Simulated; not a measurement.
# Charge state 0 of V_Ga in GaN (P6_3mc), part 2 of 2

One charge state (0) of a vacancy in GaN (P6_3mc), run in a cell of 72 host atoms with 1 Ga taken out.

Plane-wave PAW DFT, r2SCAN; relaxation and single points of a defect supercell.

So far: The structure; Relaxation, r2SCAN.

## 3. Single point

Level of this step: plane-wave PAW DFT, r2SCAN; single point of a neutral defect supercell on the structure relaxed with r2SCAN; PAW set soft_1.

Defect states can disperse in a cell of this size, so the energy is taken again at a 2×2×2 shifted mesh, on the relaxed structure. This run also reports how far each state near the gap is spread, and the spin density at the nuclei.

The sampling is now a 2×2×2 shifted mesh.

File q0_M1.point/input.yaml:

```yaml
crystal:
  checkpoint: "../q0_M1.relax.run"
  host: checkpoint
basis:
  ecutwfc: 500
  xc_grid: 2
hamiltonian:
  xc: r2scan
  pseudopotentials: { kind: paw, paw: { folder: soft_1 } }
kpoints:
  mp_grid: { grid: [2, 2, 2], shift: [0.5, 0.5, 0.5] }
magnetization:
  spin_polarized: true
  initial_magnetization: 1
  spin_locking: { lock_magnetization: hard }
scf:
  occupations: { method: fermi_dirac, width: 0.01 }
  max_iter: 100
output:
  forces: true
  eigenvalues: true
  charged_corrections:
    epsilon: [5.83, 5.83, 6.02]
    static_epsilon: [10.1, 10.1, 11.19]
    defect_position: [0.444444, 0.555556, 0.499553]
  eigenstates: { localisation: true }
  populations: true
  efg: {}
checkpoint:
  read: "../q0_M1.relax.run"
  write: "../q0_M1.point.run"
  compress: false
  write_wavefunctions: false
  write_every: 100000
```

Launch:

```sh
$ dft run input.yaml --threads 8 --pin off --max-ram 15073MiB --backend cpu --events-out ev --progress --plain --runs-dir out
```

Numbers of over 12 decimals in the logs are rounded to 6 here.

The program printed:

```text
[...]
crystal.checkpoint: the structure is that of <dir>, a `relax` run, at its step 11: its result, under r2scan at a charge of 0 e; 71 atoms read, 0 with a starting moment; crystal.structure_sha256 for this input is
[...]
Crystal: 71 atoms, lattice volume = 818.845 Å³
Basis set: ecut = 500 eV, 20899 PW (Γ), exchange–correlation on 144×144×160 points (8 copies of the dense FFT grid, shifted against one another)
Bands: 389, of which v1, the nominal top of the filled ones, is band 318 counted from 1 (317 counted from 0)
Symmetry: 1 space group operations
[...]
k-points: 4 of 8 (time reversal used)
[...]
Stability of the state it starts from, as read at its close in the collinear treatment: not read, because the mixer in use, unlike msr1, does not test its closes by its own steps (another_mixer); its run was given moments
Starting moments: Σ|m| = 1 μB on 71 of 71 sites; this step starts from the density that it was given
[...]
SCF iter  12: F=-146552.215070 eV  HF=-146552.215070 eV  |F-HF|=2.59e-9  |Δ(HF+E_count)|=   2.56e-8  Δρ=1.25e-6 (↑9.82e-7 ↓1.25e-6)  dr2=2.24e-8  dr2_τ=3.04e-10  dr2_m=1.21e-9  M=1.000 μB ∫|m|=3.154 μB  ethr=1.57e-11  ⟨swp⟩=3.0  Hψ=8084  notcnv=0
SCF 1 converged in 12 iterations: F = -146552.215070 eV  dr2 = 2.24e-8
[...]
this state was not tested for a lower state beside it, because the mixer in use, unlike msr1, does not test its closes by its own steps (another_mixer; see scf.mixing.algorithm and scf.lower_state_search)
SCF converged after 12 iterations
Magnetization: 1.0000 μB (318.0000 up, 317.0000 down)
Absolute magnetization: 3.1615 μB (∫|ρ↑−ρ↓|, with the PAW one-centre terms)
[...]
Per-site moments (μB) at R_I (Å): [(2.042265698267485e-5, 0.801110), (0.00132767, 0.792537), (0.000284011, 0.797147), [... 68 left out ...]
Free energy (F): -146552.215070 eV
[...]
Internal energy: -146552.215070 eV  (E = F + TS)
E sigma→0 (E₀):  -146552.215070 eV
Fermi energy:    9.578446 (↑ 9.560277, ↓ 9.578446) eV
[...]
--- Forces (eV/Å), atoms counted from 1 ---
  atom   1  Ga    -0.01411402     0.00008646     0.00763459
  atom   2  Ga     0.03273592     0.10912378    -0.03951144
  [... 8 atoms left out ...]
  atom  11  N      0.02680629    -0.01815652     0.04048485
  [... 1 atom left out ...]
  atom  13  Ga    -0.10465301    -0.05407621    -0.00585305
  [... 12 atoms left out ...]
  atom  26  Ga     0.00485606    -0.03757892    -0.01653849
  [... 7 atoms left out ...]
  atom  34  N      0.05425152    -0.03123186    -0.02282494
  [... 1 atom left out ...]
  atom  36  Ga     0.09817201    -0.05824384     0.01591724
  [... 2 atoms left out ...]
  atom  39  N     -0.02933912     0.01062958     0.09600947
  [... 2 atoms left out ...]
  atom  42  N      0.03397139    -0.00810100     0.03101571
  [... 1 atom left out ...]
  atom  44  Ga    -0.01327589     0.11925663    -0.00281980
  [... 12 atoms left out ...]
  atom  57  Ga     0.05061875    -0.00130671    -0.02134438
  [... 7 atoms left out ...]
  atom  65  Ga    -0.04557689    -0.07476846    -0.02522774
  [... 6 atoms left out ...]
  max |Σ_I F_I| component: 9.01e-3 eV/Å
--- PAW observables at the nuclei: V_zz in 10²¹ V/m², potentials from the cell's mean, atoms counted from 1 ---
  [... 20 lines on atoms farther from the defect left out ...]
  atom  11  N  V_zz =    +6.795608   η = 0.0371   by run symmetry: allowed
            electrostatic potential = -517.064306 V   contact ρ = 1414.641890 e/Å³   contact ρ_s (e/Å³): all electrons +0.995590, valence +1.816559
  [... 2 lines on atoms farther from the defect left out ...]
  atom  13  Ga V_zz =    -5.078513   η = 0.3304   by run symmetry: allowed
[...]
atom  26  Ga V_zz =    +2.948215   η = 0.2314   by run symmetry: allowed
[...]
atom  34  N  V_zz =    +7.768044   η = 0.0383   by run symmetry: allowed
[...]
atom  36  Ga V_zz =    -4.907282   η = 0.3706   by run symmetry: allowed
[...]
atom  39  N  V_zz =    -0.650439   η = 0.2742   by run symmetry: allowed
[...]
atom  42  N  V_zz =    +6.725036   η = 0.0378   by run symmetry: allowed
[...]
atom  44  Ga V_zz =    -5.082142   η = 0.3288   by run symmetry: allowed
[...]
atom  57  Ga V_zz =    +3.028307   η = 0.2086   by run symmetry: allowed
[...]
atom  65  Ga V_zz =    +2.454256   η = 0.5000   by run symmetry: allowed
[...]
--- Band table (eV; the first three rows and the last of 8) ---
[...]
[... further k-points left out ...]
--- Löwdin populations: 71 sites ---
  site symbol       q [e]    m [muB]
     0     Ga     12.1470    -0.0003
     1     Ga     12.1449    -0.0235
  [... 8 atoms left out ...]
    10      N      5.5831     0.8098
  [... 1 atom left out ...]
    12     Ga     12.1542    -0.0091
  [... 12 atoms left out ...]
    25     Ga     12.1439     0.0266
  [... 7 atoms left out ...]
    33      N      5.5560    -0.8616
  [... 1 atom left out ...]
    35     Ga     12.1548    -0.0034
  [... 2 atoms left out ...]
    38      N      5.7833     0.1992
  [... 2 atoms left out ...]
    41      N      5.5852     0.8035
  [... 1 atom left out ...]
    43     Ga     12.1543    -0.0092
  [... 12 atoms left out ...]
    56     Ga     12.1441     0.0268
  [... 7 atoms left out ...]
    64     Ga     12.1450    -0.0234
  [... 6 atoms left out ...]
  spilling = 0.001797 (of n_electrons = 635.000000)
```

Run time: 5.2 min. Hardware: 8 threads of Arm Neoverse V2, shared host; peak memory 13 GiB.

Under r2SCAN at a 2×2×2 shifted mesh the largest force component on this structure is 0.12 eV/Å, so it isn't at rest in these settings.

States next to the filling edge at the first k-point, on the run's own zero (eigenstates.tsv). The participation number counts the atoms that a state is spread over, of 71; bands count from 0.

| spin | band | energy (eV) | occupation | participation | largest share on | share |
| --- | --- | --- | --- | --- | --- | --- |
| down | 311 | 8.491 | 1.00 | 42.4 | N43 | 0.05 |
| down | 312 | 8.530 | 1.00 | 38.7 | N39 | 0.06 |
| down | 313 | 8.552 | 1.00 | 42.9 | N16 | 0.05 |
| down | 314 | 8.727 | 1.00 | 44.0 | N50 | 0.04 |
| down | 315 | 8.823 | 1.00 | 43.8 | N39 | 0.04 |
| down | 316 | 9.270 | 1.00 | 4.0 | N39 | 0.48 |
| down | 317 | 10.052 | 0.00 | 4.0 | N42 | 0.37 |
| down | 318 | 10.152 | 0.00 | 5.2 | N11 | 0.32 |
| down | 319 | 13.088 | 0.00 | 67.9 | N24 | 0.02 |
| down | 320 | 13.818 | 0.00 | 59.8 | N32 | 0.03 |
| down | 321 | 13.926 | 0.00 | 58.4 | N35 | 0.04 |
| up | 312 | 8.492 | 1.00 | 40.6 | N16 | 0.05 |
| up | 313 | 8.515 | 1.00 | 43.4 | N39 | 0.05 |
| up | 314 | 8.538 | 1.00 | 42.7 | N16 | 0.04 |
| up | 315 | 8.695 | 1.00 | 39.2 | N39 | 0.07 |
| up | 316 | 8.790 | 1.00 | 41.6 | N39 | 0.04 |
| up | 317 | 8.998 | 1.00 | 5.2 | N39 | 0.42 |
| up | 318 | 10.150 | 0.00 | 2.2 | N34 | 0.66 |
| up | 319 | 13.050 | 0.00 | 68.0 | N24 | 0.02 |
| up | 320 | 13.818 | 0.00 | 60.1 | N32 | 0.02 |
| up | 321 | 13.886 | 0.00 | 58.7 | N35 | 0.04 |
| up | 322 | 14.139 | 0.00 | 63.1 | Ga49 | 0.03 |

Under r2SCAN at the first k-point of a 2×2×2 shifted mesh, the highest filled state is spin down, spread over 4 of 71 atoms, and the lowest empty one, 0.78 eV above it, is spin down, spread over 4 of 71 atoms.

Valence electrons by atom (Löwdin), nearest atoms first, with the excess over far atoms of the same element, which can also hold differences between inequivalent host sites (the log counts sites from 0):

| atom | distance from the centre (Å) | electrons | excess |
| --- | --- | --- | --- |
| N39 | 2.00 | 5.783 | -0.034 |
| N42 | 2.17 | 5.585 | -0.233 |
| N11 | 2.18 | 5.583 | -0.235 |
| N34 | 2.18 | 5.556 | -0.262 |
| Ga36 | 3.12 | 12.155 | 0.007 |
| Ga13 | 3.13 | 12.154 | 0.006 |
| Ga44 | 3.13 | 12.154 | 0.007 |
| Ga57 | 3.19 | 12.144 | -0.004 |

The largest moments in the atoms' spheres: N34 -0.60, N11 0.56, N42 0.56, N39 0.14, N50 0.07, N38 0.01 μB.

From the caveats of place-levels on the r2SCAN run of this state at a 2×2×2 shifted mesh, each cut to its opening words:

- charge 0 (1 μB): flagged: stability check not made

## 4. Outcome

- charge: 0
- total moment: 1.00 μB, locked in the input
- energy over the lowest state of this charge, uncorrected: 0.14 eV
- energy gained in the first finished relaxation of this state as set up: 2.38 eV, from the randomly displaced start
- largest displacement from the ideal sites: 0.24 Å
- atoms nearest to the centre: N 2.00, N 2.17, N 2.18, N 2.18, Ga 3.12, Ga 3.13, Ga 3.13 Å
- highest filled state at the first k-point: spin down, spread over 4 of 71 atoms
- lowest empty state at the first k-point: 0.78 eV above it, spin down, spread over 4 of 71 atoms
- largest moment in an atom's sphere: -0.60 μB on N34; 2 others come within a tenth of that

In words: With three holes on this vacancy, spin 3/2 (3 μB) is the likely ground state, so this state at a lower moment may be an excited one. place-levels (r2SCAN) holds charge 0 at 3 μB (lowest) and 1 μB (0.14 eV over the lowest), and puts (+1/0) at 0.00 eV and (0/−1) at 0.88 eV above the valence top, with a gap of 2.35 eV. At charge 0 the cell relaxes by 2.38 eV from its start (a figure that depends in part on that start) in its first finished relaxation; after the last one (r2SCAN) atoms stand up to 0.24 Å from the ideal sites; at the first k-point the highest filled state is spread over 4 of 71 atoms and the lowest empty one lies 0.78 eV above it. Another run of this charge, with another spin or start, lies 0.14 eV lower under r2SCAN at a 2×2×2 shifted mesh, a margin that sampling or further relaxation can turn. The energy fell by 2.382 eV from the randomly displaced start; against the sites as typed, N34 ends farthest off, by 0.24 Å, once the mean shift is taken out. Keep in mind: r2SCAN makes the gap too small and tends to spread out bound carriers; force components of up to 0.12 eV/Å remain in a run at the final settings.

[Logs are printed without paths, hosts, clocks, repeated set-up lines and the standing remarks that a program may print on its own settings, such as how far it seeks lower states.]

[Hosts, paths, dates, database ids (printed as entryN), source tags and the programs' standing remarks are cut or masked in the printed files.]

[A defect's name tells the site on which it was built; relaxed atoms can leave that site.]

[For some hosts the program warned that the k-mesh of the response run may be too coarse for force constants and the static dielectric constant; such warnings are not shown here.]
